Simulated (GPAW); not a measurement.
## Quasiparticle gap of WO3 (P4/nmm) in GPAW

Wanted: ground state, empty states, screening and self-energy for WO3 (P4/nmm).

Method: LDA and many-body steps on it, plane waves, in GPAW 26.7.0.

The database entry behind the starting cell lists a temperature of 1200 K, so it need not match the best structure at ambient conditions.

### Step 1. The starting structure

The structure is tetragonal, space group P4/nmm (No. 129). Conventional cell: a = 5.303 Å, b = 5.303 Å, c = 3.935 Å, α = 90.00°, β = 90.00°, γ = 90.00°. W has 6 O at 1.73 to 2.21 Å nearest. Nearest to O lie 2 W at 1.89 Å. Nearest to O lie 2 W at 1.73 to 2.21 Å. Farther neighbours and most contacts between anions are not listed.

The cell and positions come from the Crystallography Open Database and are kept as given unless a step says otherwise. Spin-orbit coupling is left out unless a step names it.

### Step 2. Ground state

This step: GPAW 26.7.0; DFT, LDA, plane waves, PAW.

The ground-state density comes first.

File run.py:

```python
import json
import numpy as np
from gpaw.mpi import world
from ase import Atoms
from gpaw import GPAW, PW, FermiDirac

atoms = Atoms(['W', 'W', 'O', 'O', 'O', 'O', 'O', 'O'],
    cell=[[5.3031000000, 0.0000000000, 0.0000000000],
      [0.0000000000, 5.3031000000, 0.0000000000],
      [0.0000000000, 0.0000000000, 3.9348000000]],
    scaled_positions=[[0.5000000000, 0.0000000000, 0.9336000000],
      [0.0000000000, 0.5000000000, 0.0664000000],
      [0.2500000000, 0.7500000000, 0.0000000000],
      [0.7500000000, 0.7500000000, 0.0000000000],
      [0.7500000000, 0.2500000000, 0.0000000000],
      [0.2500000000, 0.2500000000, 0.0000000000],
      [0.5000000000, 0.0000000000, 0.4940000000],
      [0.0000000000, 0.5000000000, 0.5060000000]],
    pbc=(True, True, True))
calc = GPAW(mode=PW(600),
    xc='LDA',
    kpts={'size': (4, 4, 6), 'gamma': True},
    occupations=FermiDirac(0.001),
    nbands=-10,
    convergence={'density': 1e-6, 'bands': -3},
    maxiter=100,
    txt='gs.txt')
atoms.calc = calc
res = {'energy': atoms.get_potential_energy()}
kpts = calc.get_ibz_k_points()
res['kpts'] = kpts
res['eigenvalues'] = [calc.get_eigenvalues(kpt=k) for k in range(len(kpts))]
res['n_electrons'] = calc.get_number_of_electrons()
calc.write('gs.gpw')

if world.rank == 0:
    with open('result.json', 'w') as f:
        json.dump(res, f, default=lambda x: x.tolist())
```

On the command line:

```bash
mpirun -n 4 gpaw python run.py
```

Numbers of over 12 decimals in the logs are rounded to 6 here.

What it wrote:

```text
__  _  _
 | _ |_)|_||  |
 |__||  | ||/\| - 26.7.0

Input parameters:
  mode=PW(ecut=600.0),
  convergence={'density': 1e-06, 'bands': -3},
  kpts=MonkhorstPack(size=(4, 4, 6), gamma=True),
  maxiter=100,
  nbands=-10,
  occupations=Occupations(name='fermi-dirac', width=0.001, fixmagmom=False),
  xc=XC(name='LDA')
  [... matrices ...]
Diagonalizing LCAO Hamiltonian
Converting LCAO to pw mode
    .------------.
   /|            |
  / |            |
 *  |   W        |
 | O|            |
 |  .------------.
 | W  O O    O  /
 |/  O     O   /
 *------------*

Atoms  # Å, Bohr magnetons
|   | symbol |        x |        y |        z |    initial magnetic moments |
| 0 |      W | 2.651550 | 0.000000 | 3.673529 | ( 0.0000,  0.0000,  0.0000) |
| 1 |      W | 0.000000 | 2.651550 | 0.261271 | ( 0.0000,  0.0000,  0.0000) |
| 2 |      O | 1.325775 | 3.977325 | 0.000000 | ( 0.0000,  0.0000,  0.0000) |
| 3 |      O | 3.977325 | 3.977325 | 0.000000 | ( 0.0000,  0.0000,  0.0000) |
| 4 |      O | 3.977325 | 1.325775 | 0.000000 | ( 0.0000,  0.0000,  0.0000) |
| 5 |      O | 1.325775 | 1.325775 | 0.000000 | ( 0.0000,  0.0000,  0.0000) |
| 6 |      O | 2.651550 | 0.000000 | 1.943791 | ( 0.0000,  0.0000,  0.0000) |
| 7 |      O | 0.000000 | 2.651550 | 1.991009 | ( 0.0000,  0.0000,  0.0000) |

Unit cell  # Å
| periodic |        x |        y |        z |  lengths |    angles |
|      yes | 5.303100 | 0.000000 | 0.000000 | 5.303100 | 90.000000 |
|      yes | 0.000000 | 5.303100 | 0.000000 | 5.303100 | 90.000000 |
|      yes | 0.000000 | 0.000000 | 3.934800 | 3.934800 | 90.000000 |

Number of symmetries: 8
Symmetry operations  # r_c * U_cc + t_c -> r_c
|   | kind |            matrix            |
| 0 |  E   |  1, 0, 0,  0, 1, 0,  0, 0, 1 |
| 1 |  σ   |  1, 0, 0,  0,-1, 0,  0, 0, 1 |
| 2 |  C2  |  0, 1, 0,  1, 0, 0,  0, 0,-1 |
| 3 |  S4  |  0, 1, 0, -1, 0, 0,  0, 0,-1 |
| 4 |  S4  |  0,-1, 0,  1, 0, 0,  0, 0,-1 |
| 5 |  C2  |  0,-1, 0, -1, 0, 0,  0, 0,-1 |
| 6 |  σ   | -1, 0, 0,  0, 1, 0,  0, 0, 1 |
| 7 |  C2  | -1, 0, 0,  0,-1, 0,  0, 0, 1 |

BZ-sampling:
  Number of BZ points: 96
  Number of IBZ points: 24

  Monkhorst-Pack size: [4, 4, 6]
  Monkhorst-Pack shift: [0.125, 0.125, 0.083333]

K-points  # in reciprocal-cell coordinates
|     |                                coordinates |     weight |
|   0 | (  0.00000000,   0.00000000,   0.00000000) | 0.01041667 |
|   1 | (  0.00000000,   0.00000000,   0.16666667) | 0.02083333 |
|   2 | (  0.00000000,   0.00000000,   0.33333333) | 0.02083333 |
|   3 | (  0.00000000,   0.00000000,   0.50000000) | 0.01041667 |
|   4 | (  0.25000000,   0.00000000,   0.00000000) | 0.04166667 |
|   5 | (  0.25000000,   0.00000000,   0.16666667) | 0.08333333 |
|   6 | (  0.25000000,   0.00000000,   0.33333333) | 0.08333333 |
|   7 | (  0.25000000,   0.00000000,   0.50000000) | 0.04166667 |
|   8 | (  0.25000000,   0.25000000,   0.00000000) | 0.04166667 |
|   9 | (  0.25000000,   0.25000000,   0.16666667) | 0.08333333 |
| ... |                                            |            |
|  23 | (  0.50000000,   0.50000000,   0.50000000) | 0.01041667 |

Plane wave coefficients: 3712
Cutoff: 600.0 eV

Spin-components: 1 (collinear spins)
Bands:           42
Projectors:      42
Spin-degeneracy: 2
Datatype:        complex128

  Storage: CPU
  Wave functions: 59_270_400 bytes (14_817_600 per core)
  Projectors: 39_513_600 bytes (9_878_400 per core)
  [... matrices ...]
Parallelization:
  kpt:    4
  domain: 1
  band:   1

Density:
  Valence electrons: 64.0
  Components: 1
  Grid points: [30 30 24]
  Charge: 0.0  # |e|

Potential:
  Grid points: [30 30 24]

species:
  W:
    name:    Tungsten
    Z:       74.0
    valence: 14
    core:    60
    charge:  0.0  # [|e|]
    compensation charges:
      type: gauss
      rc: 0.40  # [Å]
      lmax: 2
    cutoffs:
      filter: 2.36  # [Å]
      core: 3.02  # [Å]
    projectors
    | kind |    occ | energy [eV] | rcut [Å] |
    |   5s |  2.000 |     -79.053 |    1.344 |
    |   6s |  2.000 |      -5.886 |    1.344 |
    |   5p |  6.000 |     -43.417 |    1.355 |
    |   6p |  0.000 |      -1.469 |    1.355 |
    |   5d |  4.000 |      -4.693 |    1.228 |
    |    d |        |      22.518 |    1.228 |

    Using partial waves for W as LCAO basis

  O:
    name:    Oxygen
    Z:       8.0
    valence: 6
    core:    2
    charge:  0.0  # [|e|]
    compensation charges:
      type: gauss
      rc: 0.21  # [Å]
      lmax: 2
    cutoffs:
      filter: 1.17  # [Å]
      core: 0.83  # [Å]
    projectors
    | kind |    occ | energy [eV] | rcut [Å] |
    |   2s |  2.000 |     -23.752 |    0.688 |
    |   2p |  4.000 |      -9.195 |    0.598 |
    |    s |        |       3.459 |    0.688 |
    |    p |        |      18.016 |    0.598 |
    |    d |        |       0.000 |    0.619 |

    Using partial waves for O as LCAO basis

Reference energy: -889199.660838  # eV

eigensolver:
  PPCG
  Converge bands: -3
  niter=2

density mixing:
  MSR1-Mixer
  Pratt-step length: 0.05
  Maximum mixing coefficient: 0.75
  Old densities: 10
  SVD Regularization: 0.005
  Good broyden scale: 1.0
  Trust region scale: 1.0
  Backstep threshold: 4.0
  History deletion threshold: 6.0
  Fourier metric: weight=20.0, sigma=0.015

occupation numbers:
  Fermi-Dirac:
    width: 0.0010  # eV

poisson solver:
  ecut: 4800.0  # eV

xc functional:
  name: None

Initialization done in: 2.122 s

convergence criteria:
- Maximum integral of absolute [dens]ity change: 1e-06 electrons / valence electron
- Maximum [total energy] change in last 3 cyles: 0.0005 eV / valence electron
- Maximum integral of absolute [eigenst]ate change: 4e-08 eV^2 / valence electron
maximum number of iterations: 100

SCF iterations
|iter     |     time |      energy | eigst |  dens |
|iter:   1|  |  -90.960968 | +0.38 |       |
|iter:   2|  |  -87.185704 | -0.81 | -0.77 |
|iter:   3|  |  -78.964832 | +0.14 | -0.84 |
|iter:   4|  |  -78.807151 | -1.50 | -1.52 |
|iter:   5|  |  -78.760333 | -1.97 | -1.74 |
|iter:   6|  |  -78.755918 | -2.69 | -2.44 |
|iter:   7|  |  -78.755206c| -3.26 | -2.91 |
|iter:   8|  |  -78.755176c| -3.66 | -3.23 |
|iter:   9|  |  -78.755176c| -3.98 | -3.91 |
|iter:  10|  |  -78.755176c| -4.26 | -4.37 |
|iter:  11|  |  -78.755176c| -4.51 | -5.13 |
|iter:  12|  |  -78.755176c| -4.70 | -5.77 |
|iter:  13|  |  -78.755176c| -4.88 | -6.47c|
|iter:  14|  |  -78.755176c| -5.03 | -7.27c|
|iter:  15|  |  -78.755176c| -5.24 | -8.06c|
|iter:  16|  |  -78.755176c| -5.43 | -8.63c|
|iter:  17|  |  -78.755176c| -5.64 | -9.06c|
|iter:  18|  |  -78.755176c| -5.79 | -9.46c|
|iter:  19|  |  -78.755176c| -5.97 | -9.60c|
|iter:  20|  |  -78.755176c| -6.12 |-10.05c|
|iter:  21|  |  -78.755176c| -6.31 |-10.06c|
|iter:  22|  |  -78.755176c| -6.47 |-10.24c|
|iter:  23|  |  -78.755176c| -6.63 |-10.41c|
|iter:  24|  |  -78.755176c| -6.73 |-10.65c|
|iter:  25|  |  -78.755176c| -6.90 |-10.44c|
|iter:  26|  |  -78.755176c| -7.09 |-10.67c|
|iter:  27|  |  -78.755176c| -7.23 |-10.49c|
|iter:  28|  |  -78.755176c| -7.39 |-10.73c|
|iter:  29|  |  -78.755176c| -7.51c|-10.58c|

Converged in 29 steps
SCF loop duration: 39.575 s (1.365 s/step)
Energy contributions relative to reference atoms: (reference = -889199.660838)
  [... matrices ...]
Energy contributions:
  Kinetic:          53.055499
  Coulomb:         -68.175225
  Zero:              0.776769
  External:          0.000000
  Xc:              -64.412219
  Entropy:          -0.000000
  Spinorbit:         0.000000
  ----------------------------
  Free energy:     -78.755176
  Extrapolated:    -78.755176

dipole moment: (-34.900073, -34.900073, -44.030353)  # |e|*Ang

Fermi level: 2.961
Eigenvalues  # (at kpt = [0.000, 0.000, 0.000])
| band index |      eig [eV] | occ [0-2] |
|          0 |       -71.646 |     2.000 |
|        ... |               |           |
|         24 |         0.209 |     2.000 |
|         25 |         1.205 |     2.000 |
|         26 |         1.205 |     2.000 |
|         27 |         1.281 |     2.000 |
|         28 |         1.640 |     2.000 |
|         29 |         1.712 |     2.000 |
|         30 |         1.712 |     2.000 |
|         31 |         2.892 |     2.000 |
|         32 |         3.386 |     0.000 |
[...]
|         36 |         7.862 |     0.000 |
|         37 |         7.862 |     0.000 |
|         38 |         8.291 |     0.000 |
|         39 |         8.482 |     0.000 |
|        ... |               |           |
|         41 |         9.693 |     0.000 |

Gap: 0.483 eV
Transition (v -> c):
  (s=0, k=3, n=31, [0.00, 0.00, 0.50]) -> (s=0, k=0, n=32, [0.00, 0.00, 0.00])
Direct/indirect transitions are different
Direct gap: 0.495 eV
Transition at: (s=0, k=0, n=31, [0.00, 0.00, 0.00])
# Writing to gs.gpw (mode='')
  [... matrices ...]
```

Elapsed: 43 s, on 4 MPI ranks of Arm Neoverse V1, shared host; peak memory 0.87 GiB.

Numbers from this step:

```yaml
total_energy: -78.7552 eV
gap: 0.4828 eV
k_of_the_valence_top: 0, 0, 0.5
k_of_the_conduction_bottom: 0, 0, 0
least_direct_gap: 0.4948 eV
```

The gap is indirect, with the least direct gap 0.012 eV higher.

### Step 3. Empty states on the mesh, 2×2×4 mesh, 141 bands

The sums over transitions need many empty states on a uniform mesh; this step solves for them.

File run.py:

```python
import json
import numpy as np
from gpaw.mpi import world
from gpaw import GPAW

calc = GPAW('gs.gpw').fixed_density(kpts={'size': (2, 2, 4), 'gamma': True},
    nbands=164,
    convergence={'bands': 141},
    txt='nscf.txt')
calc.write('full.gpw', mode='all')
res = {}
kpts = calc.get_ibz_k_points()
res['kpts'] = kpts
res['eigenvalues'] = [calc.get_eigenvalues(kpt=k) for k in range(len(kpts))]
res['n_electrons'] = calc.get_number_of_electrons()

if world.rank == 0:
    with open('result.json', 'w') as f:
        json.dump(res, f, default=lambda x: x.tolist())
```

On the command line:

```bash
mpirun -n 4 gpaw python run.py
```

What it wrote:

```text
Diagonalizing LCAO Hamiltonian
Converting LCAO to pw mode
convergence criteria:
- Maximum integral of absolute [eigenst]ate change: 4e-08 eV^2 / valence electron
maximum number of iterations: 100

SCF iterations
|iter     |     time |      energy | eigst |  dens |
|iter:   1|  |             | +3.80 |       |
|iter:   2|  |             | +2.57 |       |
|iter:   3|  |             | +1.42 |       |
[...]
|iter:  10|  |             | -5.77 |       |
|iter:  11|  |             | -6.74 |       |
|iter:  12|  |             | -7.59c|       |
SCF steps: 12
  __  _  _
 | _ |_)|_||  |
 |__||  | ||/\| - 26.7.0

Input parameters:
  mode=PW(ecut=600.0),
  convergence={'bands': 141},
  gpts=array([30, 30, 24]),
  kpts=MonkhorstPack(size=(2, 2, 4), gamma=True),
  maxiter=100,
  nbands=164,
  occupations=Occupations(name='fermi-dirac', width=0.001, fixmagmom=False),
  parallel={},
  xc=XC(name='LDA')
# Writing to full.gpw (mode='all')
  [... matrices ...]

timing:  # [seconds]
  Total: 0.122  # ━━━━━━━━━━━━━━━━━━━━━━━━━━━━━━━━━━━━━━━━━━━━━━━━━━━━━━━━━━━
```

Wall time 49 s (4 MPI ranks); peak memory 0.88 GiB; 3.3 min of CPU time.

Numbers from this step:

* gap: 0.4828 eV
* k of the valence top: 0, 0, 0.5
* k of the conduction bottom: 0, 0, 0
* least direct gap: 0.4948 eV
* k points computed: 9
* lowest point of the top converged band, above the valence top: 52.6978 eV

On this mesh the gap is 0.483 eV.

### Step 4. Screening and self-energy, 2×2×4 mesh, 131 bands, screening to 65 eV

G0W0 replaces the xc potential by the self-energy, built once from these orbitals. Only a window of levels is corrected, while the sums run over the empty bands that the input names.

This step: G0W0 on LDA, plane waves, PAW.

File run.py:

```python
import json
import numpy as np
from gpaw.mpi import world
from gpaw.response.g0w0 import G0W0

gw = G0W0('full.gpw',
    filename='gw',
    kpts=[0, 2],
    bands=(30, 34),
    ecut=65,
    nbands=131,
    integrate_gamma='WS',
    ppa=True)
gw.calculate()
res = {mode: {k: v for k, v in r.items() if k != 'sigma_eskwn'}
       for mode, r in gw.all_results.items()}

if world.rank == 0:
    with open('result.json', 'w') as f:
        json.dump(res, f, default=lambda x: x.tolist())
```

On the command line:

```bash
mpirun -n 4 gpaw python run.py
```

What it wrote:

```text
Using integrator: PointIntegrator
FrequencyGridDescriptor(from 0.000+0.000j to 0.000+27.211j eV, 2 points)
Nonperiodic BCs:  [False False False]
Using integrator: PointIntegrator
FrequencyGridDescriptor(from 0.000+0.000j to 0.000+27.211j eV, 2 points)
Nonperiodic BCs:  [False False False]
  ___  _ _ _
 |   || | | |
 | | || | | |
 |__ ||_____|
 |___|

BZ k-points: Symmetries present (total): 8

  [... matrices ...]
16 k-points: 2 x 2 x 4 Monkhorst-Pack grid + [1/4,1/4,1/8]
9 k-points in the irreducible part of the Brillouin zone
       k-points in crystal coordinates                weights
   0:     0.00000000    0.00000000    0.00000000          1/16
   1:     0.00000000    0.00000000    0.25000000          2/16
   2:     0.00000000    0.00000000    0.50000000          1/16
   3:     0.50000000    0.00000000    0.00000000          2/16
   4:     0.50000000    0.00000000    0.25000000          4/16
   5:     0.50000000    0.00000000    0.50000000          2/16
   6:     0.50000000    0.50000000    0.00000000          1/16
   7:     0.50000000    0.50000000    0.25000000          2/16
   8:     0.50000000    0.50000000    0.50000000          1/16

Distributing spins, k-points and bands (1 x 2 x 4) over 4 processes
Number of blocks: 1

Quasi particle states:
k-points (IBZ indices): [0, 2]
Band range: (30, 34)
  [... matrices ...]
Computational parameters:
Plane wave cut-off: 65 eV
Number of bands: 131
Coulomb cutoff: None
Broadening: 0.1 eV

fxc modes: GW
Kernel: RPA
Using Godby-Needs plasmon-pole approximation:
  Fitting energy: i*E0, E0 = 1.000 Hartree
Summing all q:

Calculating screened Coulomb potential
No Coulomb truncation
FrequencyGridDescriptor(from 0.000+0.000j to 0.000+27.211j eV, 2 points)
Removing empty qpoint cache files...

Calculating chi0 body with:
    Ground state adapter containing:
    Number of spins: 1
    Number of kpoints: 16
    Number of irreducible kpoints: 9
    Number of completely occupied states: 32
    Number of partially occupied states: 32
    Occupied states memory: 10.546875 M / cpu

    Linear response parametrization:
    q_c: [0.0, 0.0, 0.0]
    Number of frequency points: 2
    Planewave cutoff: 65.0
    Number of bands: 131
    Number of planewaves: 137
    Broadening (eta): 1e-06
    comm.size: 4
    kncomm.size: 4
    blockcomm.size: 1

    Memory estimate of potentially large arrays:
        chi0_wGG: 0.572784 M / cpu
Integrating chi0 body.

Symmetries of q_c:
    Direct symmetries (Uq -> q): 8
    Indirect symmetries (TUq -> q): 8
In total 16 allowed symmetries.

  [... matrices ...]
9 groups of equivalent kpoints. 43.75% reduction.

Integral kind: response function
Integrating chi0 head and wings.

Symmetries of q_c:
    Direct symmetries (Uq -> q): 8
    Indirect symmetries (TUq -> q): 8
In total 16 allowed symmetries.

  [... matrices ...]
9 groups of equivalent kpoints. 43.75% reduction.

Integral kind: response function wings

Calculating chi0 body with:
    Ground state adapter containing:
    Number of spins: 1
    Number of kpoints: 16
    Number of irreducible kpoints: 9
    Number of completely occupied states: 32
    Number of partially occupied states: 32
    Occupied states memory: 10.546875 M / cpu

    Linear response parametrization:
[... the further q-points ...]

Results:
f:      Occupation numbers
eps:     KS-eigenvalues [eV]
vxc:     KS vxc [eV]
exx:     Exact exchange [eV]
sigma:   Self-energies [eV]
dsigma:  Self-energy derivatives
Z:       Renormalization factors
qp:      QP-energies [eV]

k-point 0 (0): (0.000, 0.000, 0.000)                GW
band       f     eps     vxc     exx   sigma  dsigma       Z      qp
                                                                   GW
  30   1.000   1.712 -21.137 -26.019   5.105  -0.318   0.759   1.881
  31   1.000   2.892 -21.675 -26.626   5.270  -0.321   0.757   3.133
  32   0.000   3.386 -20.522 -14.987  -3.552  -0.226   0.815   5.003
  33   0.000   4.409 -20.579 -15.528  -3.073  -0.235   0.809   6.010

k-point 1 (2): (0.000, 0.000, 0.500)                GW
band       f     eps     vxc     exx   sigma  dsigma       Z      qp
                                                                   GW
  30   1.000   2.531 -21.526 -26.208   5.008  -0.322   0.756   2.778
  31   1.000   2.904 -21.690 -26.643   5.273  -0.321   0.757   3.145
  32   0.000   3.400 -20.498 -14.952  -3.563  -0.226   0.815   5.016
  33   0.000   6.751 -23.043 -17.274  -3.351  -0.265   0.790   8.662
```

It took 49 s on 4 MPI ranks; peak memory 1.4 GiB.

This step gave:

- G0W0 gap on the points computed: 1.858 eV
- least direct G0W0 gap on the computed points: 1.870 eV
- Z at the valence top: 0.7569
- Z at the conduction bottom: 0.8153
- starting gap on the mesh: 0.4828 eV
- k of the valence top: 0, 0, 0.5
- k of the conduction bottom: 0, 0, 0

The gap on the mesh goes from 0.48 eV to 1.86 eV, a correction of +1.37 eV.

Limits: finite bands, cutoff and mesh; no spin-orbit coupling; coarse k mesh. v1 is the top filled band, c1 the lowest empty one. The levels before and after the correction (eV, zero at the valence-band top of each column):

|  | conduction bottom | valence top |
| --- | --- | --- |
| Kohn-Sham | 0.48 | 0.00 |
| G0W0 | 1.86 | 0.00 |

|  | level | energy (eV) |
| --- | --- | --- |
| Kohn-Sham | Γ v2 | -1.192 |
| Kohn-Sham | Γ v1 | -0.012 |
| Kohn-Sham | Γ c1 | 0.483 |
| Kohn-Sham | Γ c2 | 1.506 |
| Kohn-Sham | (0 0 0.5) v2 | -0.372 |
| Kohn-Sham | (0 0 0.5) v1 | 0.000 |
| Kohn-Sham | (0 0 0.5) c1 | 0.496 |
| Kohn-Sham | (0 0 0.5) c2 | 3.847 |
| G0W0 | Γ v2 | -1.264 |
| G0W0 | Γ v1 | -0.012 |
| G0W0 | Γ c1 | 1.858 |
| G0W0 | Γ c2 | 2.865 |
| G0W0 | (0 0 0.5) v2 | -0.368 |
| G0W0 | (0 0 0.5) v1 | 0.000 |
| G0W0 | (0 0 0.5) c1 | 1.871 |
| G0W0 | (0 0 0.5) c2 | 5.517 |

### Step 5. Where the time went

Times are wall times on 4 MPI ranks of Arm Neoverse V1, shared host, good to a factor of about two.

| step | time | share | memory (GiB) |
| --- | --- | --- | --- |
| ground state | 43 s | 31 % | 0.87 |
| empty states on the mesh | 49 s | 35 % | 0.88 |
| screening and self-energy | 49 s | 35 % | 1.4 |

### Step 6. What came out

| Quantity | Value |
| --- | --- |
| LDA gap | 0.48 eV, indirect (only 12 meV under the direct gap) |
| G0W0 gap on the mesh | 1.86 eV |
| GW settings | 2×2×4 mesh, 131 bands, screening to 65 eV, Godby-Needs plasmon pole |
| known limits | not at the basis limit; no spin-orbit coupling; coarse k mesh |

In words: G0W0 moves the gap on the mesh from 0.48 eV to 1.86 eV (+1.37 eV), with Z of 0.76 and 0.82 at the edges. Only 2 of the mesh's irreducible points were corrected, so a valley elsewhere could overtake. Bands and cutoff are finite, so the gap is not at the basis limit. The miss can reach some tenths of an eV and take either sign; the mesh is an error of its own. These stock PAW sets were not made for GW; the filled d or f shell of W lies in the frozen core, which bears on start and correction. In the G0W0 run levels were corrected at 2 k points alone, so a gap called «on the mesh» is the least over those, and an edge elsewhere would be missed. The 2×2×4 mesh is coarse for this cell, which bears on the long-range parts of exchange and screening. The many-body steps are scalar-relativistic: spin-orbit coupling is not in them.

[Paths, hosts, dates, memory and timing lines, banners, echoed tables and standing remarks are left out of the program output.]

[Logs are printed without paths, hosts, clocks, repeated set-up lines and the standing remarks that a program may print on its own settings, such as how far it seeks lower states.]

[Runs of the session that timed out or met a known fault of the program may be left out.]

[Hosts, paths, dates, database ids (printed as entryN), source tags and the programs' standing remarks are cut or masked in the printed files.]
